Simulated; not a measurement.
**Collinear magnetic orders of Gd2TeO2**

Aim: find out whether Gd2TeO2 carries moments, and which collinear order costs least.

Method: LDA with U = 6 eV on Gd f; plane-wave spin-polarised DFT, collinear, default PAW files, self-consistent single point.

In doubt: couplings from runs with rigid moments are approximate, which bears on exchange couplings and what follows from them.

**1. Starting point**

It takes space group I4/mmm (No. 139, tetragonal). Conventional cell: a = 3.962 Å, b = 3.962 Å, c = 12.532 Å, α = 90.00°, β = 90.00°, γ = 90.00°. Nearest to Gd lie 4 O at 2.28 Å and 5 Te at 3.45 to 4.25 Å and 9 Gd at 3.59 to 4.03 Å. Nearest to Te lie 10 Gd at 3.45 to 4.25 Å. Nearest to O lie 4 Gd at 2.28 Å. Farther neighbours and most contacts between anions are not listed.

**2. Order 1, typed as ferro ++**

The density is converged from the given moments; the state reached depends on that start.

All moments start parallel, the simplest order.

File input.yaml:

```yaml
crystal:
  lattice:
    - [-1.981, 1.981, 6.266]
    - [1.981, -1.981, 6.266]
    - [1.981, 1.981, -6.266]
  atoms:
    - { symbol: Gd, position: [0.33933, 0.33933, 0.0], spin: 7.0 }
    - { symbol: Gd, position: [0.66067, 0.66067, 0.0], spin: 7.0 }
    - { symbol: Te, position: [0.0, 0.0, 0.0] }
    - { symbol: O, position: [0.25, 0.75, 0.5] }
    - { symbol: O, position: [0.75, 0.25, 0.5] }
magnetization:
  spin_polarized: true
kpoints:
  mp_grid: { grid: [10, 10, 10] }
hamiltonian:
  xc: lda
  hubbard:
    sites: [{ species: Gd, l: f, u_eff: 6.0 }]
    projectors: ortho-atomic
scf:
  occupations: { method: fermi_dirac, width: 0.05 }
  lower_state_search: "off"
checkpoint:
  write: ground.run
  compress: false
  write_wavefunctions: false
  write_every: 100000
```

On the command line:

```sh
dft run input.yaml --threads 4 --pin off --max-ram 8192MiB --backend cpu --events-out ev --progress --plain --runs-dir out
```

Numbers of over 12 decimals in the logs are rounded to 6 here.

Log:

```text
basis.fft_grid_basis auto: the FFT boxes are laid along the combinations [[1, 0, 1], [0, 1, 1], [0, 0, 1]] of the cell's own vectors, 3.962, 3.962 and 6.864 Å long. The dense box has 27×27×48 points. Along the cell's own vectors, as sized, it would have 48×48×48, 3.16 times as many. Of the 16 symmetry operations that the crystal satisfies within crystal.symmetry.tolerance (time reversal apart; of a slab, those that k [...]
Engine: dft, aarch64-unknown-linux-gnu
Pseudopotentials: kind: paw
Pseudopotential: Gd, paw, valence charge 18, recommended cutoff 420 eV (normal), Gd.paw
Pseudopotential: Te, paw, valence charge 16, recommended cutoff 420 eV (normal), Te.paw
Pseudopotential: O, paw, valence charge 6, recommended cutoff 420 eV (normal), O.paw
Functional definition: SPW92
  exchange = slater_x
  correlation = pw_c
Crystal: 5 atoms, lattice volume = 98.360 Å³
Basis set: ecut = 420 eV, 1937 PW (Γ), FFT grids on a1+a3, a2+a3, a3
Bands: 47, of which v1, the nominal top of the filled ones, is band 32 counted from 1 (31 counted from 0)
Symmetry: 16 space group operations
Space group: I4/mmm (ITA 139), of the structure as read, at distance tolerance 4.6e-5 Å
Magnetic group: BNS 139.531 (UNI 1191), of the structure as read, at distance tolerance 4.6e-5 Å
k-points: 102 of 1000
Non-local potential: Gd, projectors of the file, l = 0: 3, l = 1: 2, l = 2: 2, l = 3: 3
Non-local potential: Te, projectors of the file, l = 0: 2, l = 1: 2, l = 2: 2, l = 3: 2
Non-local potential: O, projectors of the file, l = 0: 2, l = 1: 2, l = 2: 1
PAW form: soft (Blöchl's): semilocal exchange-correlation on the pseudo side does not see the compensation charge
PAW frozen core: Gd, regenerated for the run's functional, and the local potential with it (the file was generated under x = pbe(κ = 0.804, μ = 0.219515), c = pbe(β = 0.066725))
PAW frozen core: Te, regenerated for the run's functional, and the local potential with it (the file was generated under x = pbe(κ = 0.804, μ = 0.219515), c = pbe(β = 0.066725))
PAW frozen core: O, regenerated for the run's functional, and the local potential with it (the file was generated under x = pbe(κ = 0.804, μ = 0.219515), c = pbe(β = 0.066725))
PAW one-centre angular grid: Gd, 590 points (default); XC on 64 Gauss nodes
PAW one-centre angular grid: Te, 590 points (default); XC on 64 Gauss nodes
PAW one-centre angular grid: O, 110 points (default); XC on 64 Gauss nodes
Initial density: superposition of atomic densities (chi_scale 0.1, normalization cell, long waves kept (reshape's long-wave potential 0.17 eV rms))
Starting moments: Σ|m| = 14 μB on 2 of 5 sites
Initial wavefunctions: pseudopotential atomic-orbital guess
Functional: x = slater, c = lda
SCF iter   1: F=—  HF=-26195.194660 eV  |F-HF|=—  |Δ(HF+E_count)|=         —  Δρ=2.25e-1 (↑2.16e-1 ↓2.25e-1)  dr2=3.80e0  dr2_m=4.29e1  M=14.004 μB ∫|m|=14.552 μB  β_m=1.00  ethr=3.10e-3  ⟨swp⟩=5.6  Hψ=33305  notcnv=0  defer=7
preconditioner: auto → Resta (q_TF=auto, 2.540 Å⁻¹)  ε∞=5.2  [insulator: Δε(μ)=0.280 eV  Ē_g=12.926 eV  σ=0.050 eV  W_gap=0.89  n_scr=32 (ndim 8)  ℏωp=26.5 eV  f_vac=0.000  D(μ)=0.08/eV (n_scr^D=0)  ε∞_Penn≈5.2]
spin=Collinear: Resta preconditioning applied to the charge; magnetization (m = ρ↑ − ρ↓) channel mixes plain (no charge-response kernel on spin).
SCF iter   2: F=—  HF=-26188.191387 eV  |F-HF|=—  |Δ(HF+E_count)|=    7.00e0  Δρ=2.59e-2 (↑2.07e-2 ↓2.59e-2)  dr2=6.72e-1  dr2_m=2.61e-1  M=14.000 μB ∫|m|=14.342 μB  β_m=1.00  ethr=3.10e-3  ⟨swp⟩=3.0  Hψ=21870  notcnv=0  defer=480
SCF iter   3: F=—  HF=-26194.376459 eV  |F-HF|=—  |Δ(HF+E_count)|=    6.19e0  Δρ=1.02e-2 (↑1.02e-2 ↓7.60e-3)  dr2=2.21e-1  dr2_m=4.53e-3  M=14.000 μB ∫|m|=14.270 μB  β_m=1.00  ethr=1.05e-3  ⟨swp⟩=3.0  Hψ=18321  notcnv=0  defer=480
SCF iter   4: F=—  HF=-26197.708331 eV  |F-HF|=—  |Δ(HF+E_count)|=    3.33e0  Δρ=3.41e-3 (↑3.41e-3 ↓2.12e-3)  dr2=2.69e-2  dr2_m=1.65e-3  M=14.000 μB ∫|m|=14.258 μB  β_m=0.30  ethr=3.46e-4  ⟨swp⟩=3.1  Hψ=21199  notcnv=0  defer=479
SCF iter   5: F=—  HF=-26199.282900 eV  |F-HF|=—  |Δ(HF+E_count)|=    1.57e0  Δρ=2.59e-3 (↑2.59e-3 ↓1.78e-3)  dr2=1.08e-2  dr2_m=2.39e-3  M=14.000 μB ∫|m|=14.254 μB  β_m=0.30  ethr=4.20e-5  ⟨swp⟩=2.5  Hψ=20429  notcnv=0  defer=656
Mixer restart at iter 5: flushing history
spin-set hold released at iteration 5 (site moments contracting): the magnetisation degrees of freedom join the quasi-Newton model from the next iteration; the mixer history was flushed
SCF iter   6: F=—  HF=-26200.039695 eV  |F-HF|=—  |Δ(HF+E_count)|=   7.57e-1  Δρ=2.24e-3 (↑2.24e-3 ↓1.81e-3)  dr2=5.73e-3  dr2_m=2.69e-3  M=14.000 μB ∫|m|=14.250 μB  β_m=0.65  ethr=1.68e-5  ⟨swp⟩=2.5  Hψ=17230  notcnv=0  defer=664
SCF iter   7: F=—  HF=-26200.787697 eV  |F-HF|=—  |Δ(HF+E_count)|=   7.48e-1  Δρ=1.52e-3 (↑1.52e-3 ↓5.62e-4)  dr2=1.15e-3  dr2_m=9.02e-4  M=14.000 μB ∫|m|=14.245 μB  β_m=0.67  ethr=8.95e-6  ⟨swp⟩=2.9  Hψ=20120  notcnv=0  defer=711
SCF iter   8: F=—  HF=-26200.787427 eV  |F-HF|=—  |Δ(HF+E_count)|=   2.70e-4  Δρ=3.69e-4 (↑2.61e-4 ↓3.69e-4)  dr2=1.53e-4  dr2_m=6.37e-5  M=14.000 μB ∫|m|=14.246 μB  β_m=0.68  ethr=1.80e-6  ⟨swp⟩=2.2  Hψ=17570  notcnv=0  defer=709
SCF iter   9: F=—  HF=-26200.787401 eV  |F-HF|=—  |Δ(HF+E_count)|=   2.58e-5  Δρ=2.13e-4 (↑2.13e-4 ↓1.32e-4)  dr2=6.58e-5  dr2_m=1.58e-5  M=14.000 μB ∫|m|=14.247 μB  β_m=0.73  ethr=2.39e-7  ⟨swp⟩=2.1  Hψ=17222  notcnv=0  defer=709
SCF iter  10: F=—  HF=-26200.787404 eV  |F-HF|=—  |Δ(HF+E_count)|=   3.39e-6  Δρ=1.11e-4 (↑1.11e-4 ↓7.46e-5)  dr2=2.42e-5  dr2_m=2.60e-6  M=14.000 μB ∫|m|=14.247 μB  β_m=0.64  ethr=1.03e-7  ⟨swp⟩=2.0  Hψ=13302  notcnv=0  defer=710
SCF iter  11: F=—  HF=-26200.787400 eV  |F-HF|=—  |Δ(HF+E_count)|=   4.00e-6  Δρ=2.15e-5 (↑2.15e-5 ↓2.05e-5)  dr2=3.07e-6  dr2_m=4.25e-8  M=14.000 μB ∫|m|=14.247 μB  β_m=0.82  ethr=3.77e-8  ⟨swp⟩=2.2  Hψ=13063  notcnv=0  defer=710
SCF iter  12: F=-26200.787400 eV  HF=-26200.787400 eV  |F-HF|=3.02e-8  |Δ(HF+E_count)|=   2.92e-7  Δρ=3.32e-6 (↑3.32e-6 ↓3.11e-6)  dr2=8.30e-8  dr2_m=9.98e-10  M=14.000 μB ∫|m|=14.247 μB  ethr=1.56e-10  ⟨swp⟩=2.4  Hψ=28299  notcnv=0
SCF 1 converged in 12 iterations: F = -26200.787400 eV  dr2 = 8.30e-8
  greatest PAW one-centre occupation: 0.999 electrons in one spin orbital (limit 2), on the Te atom at site 2 (counted from 0), in its partial waves of l = 2
SCF converged after 12 iterations
Magnetization: 14.0000 μB (39.0000 up, 25.0000 down)
Absolute magnetization: 14.2475 μB (∫|ρ↑−ρ↓|, with the PAW one-centre terms)
Spin contamination: 0.0163 ħ² per cell (⟨S²⟩ above its minimum at these occupations)
Per-site moments (μB) at R_I (Å): [(6.843257, 0.938617), (6.843257, 0.938617), (-0.041005, 1.423153), (-0.035426, 0.938617), (-0.035426, 0.938617)]
Free energy (F): -26200.787400 eV
Harris-Foulkes:  -26200.787400 eV  (|F-HF|=3.02e-8)
Internal energy: -26200.787399 eV  (E = F + TS)
E sigma→0 (E₀):  -26200.787399 eV
Entropy (-TS):   -0.000001 eV (-0.000 meV/atom)
Fermi energy:    12.497067 eV
--- Per-component energies (eV) ---
  E_band       = -268.589776
  E_kinetic    = 1342.560362
  E_local      = -5933.526716  (includes V_loc(G=0)·N_el)
  E_nonlocal   = 380.862881
  E_hartree    = 2728.635755
  E_xc         = -736.244877
  E_vxc        = -802.401418  (∫ρ·V_xc dr)
  E_hubbard    = 0.410130  (on-site DFT+U / exact-exchange correction)
  E_vhub       = -41.496726  (the Hubbard potential's part of the band-sum identity)
  E_paw        = -17293.996716  (= ΣΔE_a)
  E_vpaw       = -671.867908  (= ΣTr[D̂ρ^β])
  E_aug_tail   = 0.004813  (compensation charges beyond the density's cutoff)
  E_ewald      = -6692.923600
  E_core_change = 3.430570  (= ΣΔE_core)
  E_smearing   = -0.000001  (= −TS)
  E_closure    = -0.000000  (closes the sum)
  Σ components = -26200.787400   (vs F -26200.787400, Δ=0.00e0)
Occupation matrices written to <dir>
```

The job ended after 18 s (4 threads of Arm Neoverse V2, shared host; peak memory 1 GiB).

Site moment by atom:

| atom | site moment (μB) |
| --- | --- |
| Gd1 | 6.84 |
| Gd2 | 6.84 |
| Te3 | -0.04 |
| O4 | -0.04 |
| O5 | -0.04 |

The run ends ferromagnetic, with moments up to 6.84 μB.

**3. Start 2: antiferro +−**

Now an order with opposed moments, at the same cutoff and smearing.

input.yaml, as its differences from that of step 2:

```diff
@@ -7,3 +7,3 @@
     - { symbol: Gd, position: [0.33933, 0.33933, 0.0], spin: 7.0 }
-    - { symbol: Gd, position: [0.66067, 0.66067, 0.0], spin: 7.0 }
+    - { symbol: Gd, position: [0.66067, 0.66067, 0.0], spin: -7.0 }
     - { symbol: Te, position: [0.0, 0.0, 0.0] }
```

Log:

```text
[...]
Crystal: 5 atoms, lattice volume = 98.360 Å³
Basis set: ecut = 420 eV, 1937 PW (Γ), FFT grids on a1+a3, a2+a3, a3
Bands: 47, of which v1, the nominal top of the filled ones, is band 32 counted from 1 (31 counted from 0)
Symmetry: 8 space group operations
[...]
k-points: 102 of 1000 (time reversal used)
[...]
Starting moments: Σ|m| = 14 μB on 2 of 5 sites
Starting magnetic order: antiferromagnet; an inversion exchanges its spin sublattices: spin-degenerate at every k-point
[...]
SCF iter   1: F=—  HF=-26195.498005 eV  |F-HF|=—  |Δ(HF+E_count)|=         —  Δρ=2.21e-1 (↑2.21e-1 ↓2.21e-1)  dr2=3.83e0  dr2_m=4.30e1  M=0.000 μB ∫|m|=14.548 μB  β_m=1.00  ethr=3.10e-3  ⟨swp⟩=5.9  Hψ=34915  notcnv=0  defer=25
[...]
SCF iter  12: F=-26200.792388 eV  HF=-26200.792388 eV  |F-HF|=3.53e-8  |Δ(HF+E_count)|=   3.26e-7  Δρ=3.58e-6 (↑3.58e-6 ↓3.58e-6)  dr2=8.80e-8  dr2_m=2.63e-9  M=-0.000 μB ∫|m|=14.206 μB  ethr=1.56e-10  ⟨swp⟩=2.8  Hψ=29179  notcnv=0
SCF 1 converged in 12 iterations: F = -26200.792388 eV  dr2 = 8.80e-8
[...]
SCF converged after 12 iterations
Magnetization: -0.0000 μB (32.0000 up, 32.0000 down)
Absolute magnetization: 14.2081 μB (∫|ρ↑−ρ↓|, with the PAW one-centre terms)
[...]
Per-site moments (μB) at R_I (Å): [(6.845275, 0.938617), (-6.845275, 0.938617), (1.9027091234167722e-9, 1.423153), (2.02119531733711e-9, 0.938617), (2.0211935482272395e-9, 0.938617)]
Free energy (F): -26200.792388 eV
[...]
Internal energy: -26200.792388 eV  (E = F + TS)
E sigma→0 (E₀):  -26200.792388 eV
Entropy (-TS):   -0.000000 eV (-0.000 meV/atom)
Fermi energy:    12.585066 eV
[...]
Occupation matrices written to <dir>
```

It took 30 s on 4 threads; peak memory 1 GiB; 2 min of CPU time.

Site moment by atom:

| atom | site moment (μB) |
| --- | --- |
| Gd1 | 6.85 |
| Gd2 | -6.85 |
| Te3 | 0.00 |
| O4 | 0.00 |
| O5 | 0.00 |

The run ends antiferromagnetic, with moments up to 6.85 μB, 0.998 meV an atom below the first run in free energy.

**4. Run 3 (antiferro q=(1/2,1/2,1/2) +−−+)**

Wavevectors q are in fractions of the reciprocal vectors of the first cell as typed.

This order needs a doubled cell of 10 atoms.

input.yaml, the sections that differ from step 3:

```yaml
crystal:
  lattice:
    - [-3.962, 3.962, 12.532]
    - [0.0, 0.0, 12.532]
    - [0.0, 3.962, 0.0]
  atoms:
    - { symbol: Gd, position: [0.0, 0.33933, 0.0], spin: 7.0 }
    - { symbol: Gd, position: [0.5, 0.33933, 0.0], spin: -7.0 }
    - { symbol: Gd, position: [0.0, 0.66067, 0.0], spin: -7.0 }
    - { symbol: Gd, position: [0.5, 0.66067, 0.0], spin: 7.0 }
    - { symbol: Te, position: [0.0, 0.0, 0.0] }
    - { symbol: Te, position: [0.5, 0.0, 0.0] }
    - { symbol: O, position: [0.5, 0.75, 0.5] }
    - { symbol: O, position: [0.0, 0.75, 0.5] }
    - { symbol: O, position: [0.0, 0.25, 0.5] }
    - { symbol: O, position: [0.5, 0.25, 0.5] }
kpoints:
  mp_grid: { grid: [5, 10, 10] }
# magnetization, hamiltonian, scf, checkpoint: as in step 3
```

Log:

```text
[...]
Crystal: 10 atoms, lattice volume = 196.720 Å³
Basis set: ecut = 420 eV, 3857 PW (Γ)
Bands: 94, of which v1, the nominal top of the filled ones, is band 64 counted from 1 (63 counted from 0)
Symmetry: 16 space group operations
[...]
k-points: 63 of 500
[...]
Starting moments: Σ|m| = 28 μB on 4 of 10 sites
[...]
Free energy (F): -52401.575454 eV
[...]
Internal energy: -52401.575453 eV  (E = F + TS)
E sigma→0 (E₀):  -52401.575454 eV
Entropy (-TS):   -0.000001 eV (-0.000 meV/atom)
Fermi energy:    12.585915 eV
[...]
Occupation matrices written to <dir>
[key lines of the parts left out:]
SCF converged after 13 iterations
Magnetization: 0.0000 μB (64.0000 up, 64.0000 down)
```

Run time: 34 s. Hardware: 4 threads; peak memory 2.1 GiB.

Site moment by atom:

| atom | site moment (μB) |
| --- | --- |
| Gd1 | 6.84 |
| Gd2 | -6.84 |
| Gd3 | -6.84 |
| Gd4 | 6.84 |
| Te5 | 0.00 |
| Te6 | 0.00 |
| O7 | -0.03 |
| O8 | 0.03 |
| O9 | -0.03 |
| O10 | 0.03 |

The run ends antiferromagnetic, with moments up to 6.84 μB, 0.0654 meV an atom below the first run in free energy.

**5. Run 4 (antiferro q=(0,0,1/2) +−−+)**

A self-consistent run from these starting moments shows which magnetic state they lead to.

The cell is doubled to 10 atoms to hold this order.

This run holds the same structure in another cell (a 13.728 → 6.864 Å, b 12.532 → 6.864 Å, c 3.962 → 13.728 Å, α 90.0 → 146.4°, β 73.2 → 146.4°, γ 24.1 → 48.2°).

input.yaml, the sections that differ from step 4:

```yaml
crystal:
  lattice:
    - [-1.981, 1.981, 6.266]
    - [1.981, -1.981, 6.266]
    - [3.962, 3.962, -12.532]
  atoms:
    - { symbol: Gd, position: [0.33933, 0.33933, 0.0], spin: 7.0 }
    - { symbol: Gd, position: [0.33933, 0.33933, 0.5], spin: -7.0 }
    - { symbol: Gd, position: [0.66067, 0.66067, 0.0], spin: -7.0 }
    - { symbol: Gd, position: [0.66067, 0.66067, 0.5], spin: 7.0 }
    - { symbol: Te, position: [0.0, 0.0, 0.0] }
    - { symbol: Te, position: [0.0, 0.0, 0.5] }
    - { symbol: O, position: [0.25, 0.75, 0.25] }
    - { symbol: O, position: [0.25, 0.75, 0.75] }
    - { symbol: O, position: [0.75, 0.25, 0.25] }
    - { symbol: O, position: [0.75, 0.25, 0.75] }
kpoints:
  mp_grid: { grid: [10, 10, 5] }
# magnetization, hamiltonian, scf, checkpoint: as in step 4
```

Log:

```text
[...]
Crystal: 10 atoms, lattice volume = 196.720 Å³
Basis set: ecut = 420 eV, 3847 PW (Γ), FFT grids on a1+a2+a3, a2, −a1+a2
Bands: 94, of which v1, the nominal top of the filled ones, is band 64 counted from 1 (63 counted from 0)
Symmetry: 8 space group operations
[...]
k-points: 93 of 500
[...]
Starting moments: Σ|m| = 28 μB on 4 of 10 sites
[...]
Free energy (F): -52401.586577 eV
[...]
Internal energy: -52401.586576 eV  (E = F + TS)
E sigma→0 (E₀):  -52401.586576 eV
Entropy (-TS):   -0.000000 eV (-0.000 meV/atom)
Fermi energy:    12.588626 eV
[...]
Occupation matrices written to <dir>
[key lines of the parts left out:]
SCF converged after 13 iterations
Magnetization: 0.0000 μB (64.0000 up, 64.0000 down)
```

Run time: 33 s. Hardware: 4 threads; peak memory 2.7 GiB; 2.2 min of CPU time.

The run ends antiferromagnetic, with moments up to 6.85 μB, 1.18 meV an atom below the first run in free energy.

**6. Run 5 (antiferro q=(1/2,1/2,1/2) +−+−)**

The cell is doubled to 10 atoms to hold this order.

input.yaml, the sections that differ from step 5:

```yaml
crystal:
  lattice:
    - [-3.962, 3.962, 12.532]
    - [0.0, 0.0, 12.532]
    - [0.0, 3.962, 0.0]
  atoms:
    - { symbol: Gd, position: [0.0, 0.33933, 0.0], spin: 7.0 }
    - { symbol: Gd, position: [0.5, 0.33933, 0.0], spin: -7.0 }
    - { symbol: Gd, position: [0.0, 0.66067, 0.0], spin: 7.0 }
    - { symbol: Gd, position: [0.5, 0.66067, 0.0], spin: -7.0 }
    - { symbol: Te, position: [0.0, 0.0, 0.0] }
    - { symbol: Te, position: [0.5, 0.0, 0.0] }
    - { symbol: O, position: [0.5, 0.75, 0.5] }
    - { symbol: O, position: [0.0, 0.75, 0.5] }
    - { symbol: O, position: [0.0, 0.25, 0.5] }
    - { symbol: O, position: [0.5, 0.25, 0.5] }
kpoints:
  mp_grid: { grid: [5, 10, 10] }
# magnetization, hamiltonian, scf, checkpoint: as in step 5
```

Log:

```text
[...]
Crystal: 10 atoms, lattice volume = 196.720 Å³
Basis set: ecut = 420 eV, 3857 PW (Γ)
Bands: 94, of which v1, the nominal top of the filled ones, is band 64 counted from 1 (63 counted from 0)
Symmetry: 16 space group operations
[...]
k-points: 63 of 500
[...]
Starting moments: Σ|m| = 28 μB on 4 of 10 sites
[...]
Free energy (F): -52401.583799 eV
[...]
Internal energy: -52401.583797 eV  (E = F + TS)
E sigma→0 (E₀):  -52401.583798 eV
Entropy (-TS):   -0.000003 eV (-0.000 meV/atom)
Fermi energy:    12.495774 eV
[...]
Occupation matrices written to <dir>
[key lines of the parts left out:]
SCF converged after 13 iterations
Magnetization: 0.0000 μB (64.0000 up, 64.0000 down)
```

Run time: 25 s. Hardware: 4 threads; peak memory 2.1 GiB; 98 s of CPU time.

The run ends antiferromagnetic, with moments up to 6.84 μB, 0.900 meV an atom below the first run in free energy.

**7. Energies of the orders**

Lowest of the starts tried; no proof of the ground state. Ranking, by row:

| typed order | final state | order kept | energy over the lowest (meV an atom) | energy (meV a magnetic atom) | largest moment (μB) | net moment (μB a cell) | atoms |
| --- | --- | --- | --- | --- | --- | --- | --- |
| antiferro q=(0,0,1/2) +--+ | antiferromagnetic | yes | 0 | 0 | 6.846 | 0 | 10 |
| antiferro +- | antiferromagnetic | yes | 0.18 | 0.45 | 6.845 | 0 | 5 |
| antiferro q=(1/2,1/2,1/2) +-+- | antiferromagnetic | yes | 0.278 | 0.694 | 6.844 | 0 | 10 |
| antiferro q=(1/2,1/2,1/2) +--+ | antiferromagnetic | yes | 1.112 | 2.781 | 6.845 | 0 | 10 |
| ferro ++ | ferromagnetic | yes | 1.178 | 2.944 | 6.843 | 14 | 5 |

**8. Check by the couplings**

Couplings from a run on the lowest state (rigid moments), the nearest shells, then any above a tenth of the largest J:

| pair | distance (Å) | mean J (meV) | range within the shell (meV) |
| --- | --- | --- | --- |
| Gd–Gd | 3.59 | -0.313 | 0 |
| Gd–Gd | 3.96 | -0.162 | 0 |
| Gd–Gd | 4.03 | 0.0769 | 0 |
| Gd–Gd | 5.60 | -0.00313 | 0 |
| Gd–Gd | 5.65 | 0.0412 | 0 |
| Gd–Gd | 6.65 | -3.9e-4 | 0 |
| Gd–Gd | 6.86 | 0.00435 | 0 |
| Gd–Gd | 6.90 | -0.0959 | 0 |

With E = −Σ J e·e over ordered pairs, summed pair by pair out to 10.35 Å, the orders cost (meV a magnetic atom):

| typed order | self-consistent | from the couplings |
| --- | --- | --- |
| antiferro q=(0,0,1/2) +--+ | 0.0 | 0.0 |
| antiferro +- | 0.5 | 0.4 |
| antiferro q=(1/2,1/2,1/2) +-+- | 0.7 | 0.7 |
| antiferro q=(1/2,1/2,1/2) +--+ | 2.8 | 2.9 |
| ferro ++ | 2.9 | 3.2 |

**9. What came out**

```yaml
lowest_state_found: antiferromagnetic (typed antiferro q=(0,0,1/2) +−−+)
largest_site_moment_in_that_state: 6.85 μB
net_moment_a_cell_in_that_state: 0 μB
next_state: antiferromagnetic, 0.450 meV a magnetic atom higher
```

In words: Of the runs that finished, the antiferromagnetic state from the start «antiferro q=(0,0,1/2) +−−+» lies lowest, with moments up to 6.85 μB, 0.45 meV a magnetic atom below the next, another antiferromagnetic state. The two lowest states lie so close that the mesh, the functional or spin–orbit coupling could swap them. The moments on Gd change by no more than 1 % between the orders, so they keep their size. The couplings rank the orders as the self-consistent runs do; the largest miss is 0.287 meV, on an order at 2.94 meV.

To bear in mind: Only 5 distinct end states were reached, which is no proof of the ground state: further patterns and wavevectors are not in the ranking. The cell is a database entry; whether it is the phase that this substance takes at low temperature was not checked, so the results belong to this structure alone. The program's own search for lower states was off in the run that this rests on. The 4f shell is half filled, so it carries no orbital moment to first order.

[Logs and program files are shortened in this print: banners, set-up blocks, solver, clock and traceback lines can be left out without a mark of their own.]

[Logs are printed without paths, hosts, clocks, repeated set-up lines and the standing remarks that a program may print on its own settings, such as how far it seeks lower states.]

[Hosts, paths, dates, database ids (printed as entryN), source tags and the programs' standing remarks are cut or masked in the printed files.]

[Where a cell is said to come from a database of computed structures, the database is the Materials Project.]
